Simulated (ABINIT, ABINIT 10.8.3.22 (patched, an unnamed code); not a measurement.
# Quasiparticle gap of CsBH4 (F-43m) in ABINIT

Aim: the G0W0 gap of CsBH4 (F-43m) on LDA, step by step.

Calculated with ABINIT 10.8.3.22 (patched build); LDA and many-body steps on it, plane waves.

### Step 1. The starting structure

Symmetry: F-43m, No. 216, cubic system. Conventional cell: a = 7.332 Å, b = 7.332 Å, c = 7.332 Å, α = 90.00°, β = 90.00°, γ = 90.00°. Nearest to Cs lie 12 H at 3.12 Å and 6 B at 3.67 Å. Nearest to B lie 4 H at 1.23 Å and 6 Cs at 3.67 Å. Nearest to H lie 1 B at 1.23 Å and 3 H at 2.00 Å and 3 Cs at 3.12 Å. Farther neighbours are not listed.

The cell and positions are those that the Materials Project relaxed with its own functionals (PBE, PBE+U or r2SCAN), kept fixed. Spin-orbit coupling is left out unless a step names it.

### Step 2. Ground state

This step: ABINIT 10.8.3.22 (patched build); DFT, LDA, plane waves, norm-conserving pseudopotentials.

The ground-state density comes first.

File run.abi:

```
acell 3*1.0 Angstrom
rprim 
  0.000000000000 3.665985860000 3.665985860000
  3.665985860000 0.000000000000 3.665985860000
  3.665985860000 3.665985860000 0.000000000000
ntypat 3
znucl 55 5 1
natom 6
typat 1 2 3 3 3 3
xred 
  0.000000000000 0.000000000000 0.000000000000
  0.500000000000 0.500000000000 0.500000000000
  0.596621622500 0.596621622500 0.596621622500
  0.210135132500 0.596621622500 0.596621622500
  0.596621622500 0.596621622500 0.210135132500
  0.596621622500 0.210135132500 0.596621622500
pp_dirpath "pseudos"
pseudos "Cs.upf, B.upf, H.upf"
ecut 34
ngkpt 6 6 6
nshiftk 1
shiftk 0 0 0
kptopt 1
chksymbreak 0
nband 15
occopt 1
tolvrs 1e-10
nstep 60
prtwf 0
optforces 0
optstress 0
indata_prefix "in"
outdata_prefix "out"
tmpdata_prefix "tmp"
```

On the command line:

```sh
> abinit run.abi > log
```

Numbers of over 12 decimals in the logs are rounded to 6 here.

What it wrote:

```text
.Version 10.8.3.22 of ABINIT. v10.8.2 released Aug 2026.

 Symmetries : space group F-4 3 m (#216); Bravais cF (face-center cubic)
================================================================================
 Values of the parameters that define the memory need of the present run
     intxc =       0    ionmov =       0      iscf =       7    lmnmax =       8
     lnmax =       8     mgfft =      54  mpssoang =       4    mqgrid =    3001
     natom =       6  nloc_mem =       1    nspden =       1   nspinor =       1
    nsppol =       1      nsym =      24    n1xccc =    2501    ntypat =       3
    occopt =       1   xclevel =       1
-    mband =          15        mffmem =           1         mkmem =          16
       mpw =        6315          nfft =      157464          nkpt =          16
================================================================================
  Rough estimation (10% accuracy) of disk space for files :
================================================================================

--------------------------------------------------------------------------------
------------- Echo of variables that govern the present computation ------------
--------------------------------------------------------------------------------
 -outvars: echo values of preprocessed input variables --------
            acell      1.8897261259E+00  1.8897261259E+00  1.8897261259E+00 Bohr

      chksymbreak           0
             ecut      3.40000000E+01 Hartree
-          fftalg         112

              ixc       -1012
              kpt      0.00000000E+00  0.00000000E+00  0.00000000E+00
                       1.66666667E-01  0.00000000E+00  0.00000000E+00
                       3.33333333E-01  0.00000000E+00  0.00000000E+00
                       5.00000000E-01  0.00000000E+00  0.00000000E+00
                       1.66666667E-01  1.66666667E-01  0.00000000E+00
                       3.33333333E-01  1.66666667E-01  0.00000000E+00
                       5.00000000E-01  1.66666667E-01  0.00000000E+00
                      -3.33333333E-01  1.66666667E-01  0.00000000E+00
                      -1.66666667E-01  1.66666667E-01  0.00000000E+00
   [... 5 further rows ...]
                      -3.33333333E-01  3.33333333E-01  1.66666667E-01
                      -3.33333333E-01  5.00000000E-01  1.66666667E-01
         kptrlatt        6    0    0      0    6    0      0    0    6
          kptrlen      5.87835623E+01
P           mkmem          16
            natom           6
            nband          15
            ngfft          54      54      54
             nkpt          16
            nstep          60
             nsym          24
           ntypat           3
              occ      2.000000  2.000000  2.000000  2.000000  2.000000  2.000000
                       2.000000  2.000000  0.000000  0.000000  0.000000  0.000000
[...]
optforces           0
        optstress           0
            prtwf           0
            rprim      0.0000000000E+00  3.6659858600E+00  3.6659858600E+00
[...]
spgroup         216

           tolvrs      1.00000000E-10

             xred      0.0000000000E+00  0.0000000000E+00  0.0000000000E+00
[...]
znucl       55.00000    5.00000    1.00000

================================================================================

 chkinp: Checking input parameters for consistency.

================================================================================
== DATASET  1 ==================================================================
-   mpi_nproc: 1, omp_nthreads: -1 (-1 if OMP is not activated)

--- !DatasetInfo
iteration_state: {dtset: 1, }
dimensions: {natom: 6, nkpt: 16, mband: 15, nsppol: 1, nspinor: 1, nspden: 1, mpw: 6315, }
cutoff_energies: {ecut:  34.0, pawecutdg:  -1.0, }
electrons: {nelect:   1.60000000E+01, charge:   0.00000000E+00, occopt:   1.00000000E+00, tsmear:   1.00000000E-02, }

 Real(R)+Recip(G) space primitive vectors, cartesian coordinates (Bohr,Bohr^-1):
 R(1)=  0.0000000  6.9277093  6.9277093  G(1)= -0.0721739  0.0721739  0.0721739
 R(2)=  6.9277093  0.0000000  6.9277093  G(2)=  0.0721739 -0.0721739  0.0721739
 R(3)=  6.9277093  6.9277093  0.0000000  G(3)=  0.0721739  0.0721739 -0.0721739
 Unit cell volume ucvol=  6.6496526E+02 bohr^3
 Angles (23,13,12)=  6.00000000E+01  6.00000000E+01  6.00000000E+01 degrees

 getcut: wavevector=  0.0000  0.0000  0.0000  ngfft=  54  54  54
         ecut(hartree)=     34.000   => boxcut(ratio)=   2.10055

--- Pseudopotential description ------------------------------------------------
- Cs Generated using ONCVPSP code by D. R. Hamann
- 55.00000   9.00000  201201                  znucl, zion, pspdat
12 -1012 3 -1 2328                            pspcod,pspxc,lmax,lloc,mmax
     nproj     2     2     2     2
  pspatm : epsatm=   21.68725381
         --- l  ekb(1:nproj) -->
[...]
pspatm: atomic psp has been read  and splines computed

- B Generated using ONCVPSP code by D. R. Hamann
-  5.00000   3.00000  180309                  znucl, zion, pspdat
12 -1012 1 -1 1498                            pspcod,pspxc,lmax,lloc,mmax
     nproj     2     2     0     0
  pspatm : epsatm=    3.19369156
         --- l  ekb(1:nproj) -->
[...]
pspatm: atomic psp has been read  and splines computed

- H Generated using ONCVPSP code by D. R. Hamann
-  1.00000   1.00000  180309                  znucl, zion, pspdat
12 -1012 1 -1 1180                            pspcod,pspxc,lmax,lloc,mmax
     nproj     2     1     0     0
  pspatm : epsatm=    0.35439867
         --- l  ekb(1:nproj) -->
[...]
1   -0.275071
 pspatm: atomic psp has been read  and splines computed

   4.20776641E+02                                ecore*ucvol(ha*bohr**3)
--------------------------------------------------------------------------------

_setup2: Arith. and geom. avg. npw (full set) are    6294.690    6294.675

================================================================================

--- !BeginCycle
iteration_state: {dtset: 1, }
solver: {iscf: 7, nstep: 60, nline: 4, wfoptalg: 0, }
tolerances: {tolvrs: 1.00E-10, }

     iter   Etot(hartree)      deltaE(h)  residm     vres2
 ETOT  1  -28.609220240205    -2.861E+01 2.614E-02 2.042E+03
 ETOT  2  -28.766255945316    -1.570E-01 2.249E-02 5.237E+01
 ETOT  3  -28.772993362620    -6.737E-03 1.209E-03 2.290E+01
 ETOT  4  -28.774452862985    -1.460E-03 1.179E-03 1.677E-01
 ETOT  5  -28.774463527331    -1.066E-05 4.108E-04 2.440E-02
 ETOT  6  -28.774464174025    -6.467E-07 3.579E-04 4.599E-03
 ETOT  7  -28.774464457313    -2.833E-07 1.730E-04 2.196E-04
 ETOT  8  -28.774464488284    -3.097E-08 1.692E-04 4.476E-06
 ETOT  9  -28.774464490208    -1.924E-09 5.917E-05 9.873E-08
 ETOT 10  -28.774464490346    -1.380E-10 6.905E-05 1.108E-07
 ETOT 11  -28.774464490374    -2.813E-11 2.489E-05 2.131E-08
 ETOT 12  -28.774464490379    -4.619E-12 3.095E-05 1.115E-10
 ETOT 13  -28.774464490380    -1.094E-12 7.964E-06 4.672E-11

 At SCF step   13       vres2   =  4.67E-11 < tolvrs=  1.00E-10 =>converged.

--- !ResultsGS
iteration_state: {dtset: 1, }
comment   : Summary of ground state results
lattice_vectors:
- [  0.0000000,   6.9277093,   6.9277093, ]
- [  6.9277093,   0.0000000,   6.9277093, ]
- [  6.9277093,   6.9277093,   0.0000000, ]
lattice_lengths: [   9.79726,    9.79726,    9.79726, ]
lattice_angles: [ 60.000,  60.000,  60.000, ] # degrees, (23, 13, 12)
lattice_volume:   6.6496526E+02
convergence: {deltae: -1.094E-12, res2:  4.672E-11, residm:  7.964E-06, diffor:  0.000E+00, }
etotal    :  -2.87744645E+01
entropy   :   0.00000000E+00
fermie    :  -7.04169207E-02
cartesian_stress_tensor: null
pressure_GPa: null
xred      :
- [  0.0000E+00,   0.0000E+00,   0.0000E+00, Cs]
- [  5.0000E-01,   5.0000E-01,   5.0000E-01,  B]
- [  5.9662E-01,   5.9662E-01,   5.9662E-01,  H]
- [  2.1014E-01,   5.9662E-01,   5.9662E-01,  H]
- [  5.9662E-01,   5.9662E-01,   2.1014E-01,  H]
- [  5.9662E-01,   2.1014E-01,   5.9662E-01,  H]
cartesian_forces: null
force_length_stats: {min: null, max: null, mean: null, }

 Integrated electronic density in atomic spheres:
 ------------------------------------------------
 Atom  Sphere_radius  Integrated_density
[...]
================================================================================

 ----iterations are completed or convergence reached----

 Mean square residual over all n,k,spin=   87.612E-09; max=  79.644E-07
 reduced coordinates (array xred) for    6 atoms
[...]
0.500000000000      0.500000000000      0.500000000000
       0.596621622500      0.596621622500      0.596621622500
       0.210135132500      0.596621622500      0.596621622500
       0.596621622500      0.596621622500      0.210135132500
       0.596621622500      0.210135132500      0.596621622500
 rms dE/dt=  0.0000E+00; max dE/dt=  0.0000E+00; dE/dt below (all hartree)
    1       0.000000000000      0.000000000000      0.000000000000
    2       0.000000000000      0.000000000000      0.000000000000
    3       0.000000000000      0.000000000000      0.000000000000
    4       0.000000000000      0.000000000000      0.000000000000
    5       0.000000000000      0.000000000000      0.000000000000
    6       0.000000000000      0.000000000000      0.000000000000

 cartesian coordinates (angstrom) at end:
    1      0.000000     0.000000     0.000000
    2      3.665986     3.665986     3.665986
    3      4.374413     4.374413     4.374413
    4      4.374413     2.957559     2.957559
    5      2.957559     2.957559     4.374413
    6      2.957559     4.374413     2.957559
 length scales=  1.889726125908  1.889726125908  1.889726125908 bohr
              =  1.000000000000  1.000000000000  1.000000000000 angstroms
 prteigrs : about to open file out_EIG
 Fermi (or HOMO) energy (hartree) =  -0.07042   Average Vxc (hartree)=  -0.28010
 Eigenvalues (hartree) for nkpt=  16  k points:
 kpt#   1, nband= 15, wtk=  0.00463, kpt=  0.0000  0.0000  0.0000 (reduced coord)
  -0.75550   -0.26885   -0.26641   -0.26641   -0.26641   -0.07138   -0.07138   -0.07138
   0.13815    0.17559    0.17559    0.17559    0.22152    0.22152    0.27265
 prteigrs : prtvol=0 or 1, do not print more k-points.

--- !EnergyTerms
iteration_state     : {dtset: 1, }
comment             : Components of total free energy in Hartree
kinetic             :  9.43980549959940E+00
hartree             :  4.96165296798374E+00
xc                  : -9.45782627656065E+00
Ewald energy        : -1.87394809583916E+01
psp_core            :  6.32779888580177E-01
local_psp           : -1.86258035853321E+01
non_local_psp       :  3.01440797374087E+00
total_energy        : -2.87744644903801E+01
total_energy_eV     : -7.82993067268998E+02
band_energy         : -4.13567205246405E+00

== END DATASET(S) ==============================================================
================================================================================

 -outvars: echo values of variables after computation  --------
           etotal     -2.8774464490E+01
            nband          15
             nkpt          16
          spgroup         216
 [... the other variables as echoed above ...]

 Calculation completed.
```

It took 2.3 min on 1 MPI rank of Intel Xeon Platinum 8259CL at 2.50GHz (Skylake/Cascade Lake), shared host; peak memory 0.11 GiB.

Numbers from this step:

```
total energy               : -782.9931 eV
gap                        : 5.297 eV
k of the valence top       : 0.5, 0.5, 0
k of the conduction bottom : 0.5, 0.5, 0
least direct gap           : 5.297 eV
```

The gap is direct, at (0.500, 0.500, 0.000).

(Part 1 of 3 ends here.)

[Paths, hosts, dates, memory and timing lines, banners, echoed tables and standing remarks are left out of the program output.]

[Logs are printed without paths, hosts, clocks, repeated set-up lines and the standing remarks that a program may print on its own settings, such as how far it seeks lower states.]

[Runs of the session that timed out or met a known fault of the program may be left out.]

[Hosts, paths, dates, database ids (printed as entryN), source tags and the programs' standing remarks are cut or masked in the printed files.]

[G0W0 gaps are taken among the corrected bands and points alone; a level outside them can change the order at an edge.]

[Where the unnamed code stands beside ABINIT at settings called matched, ABINIT's density can come from a denser mesh and the files from another edition; pairs whose starting gaps differed by over 0.03 eV were left out, so agreement reads better than it is.]
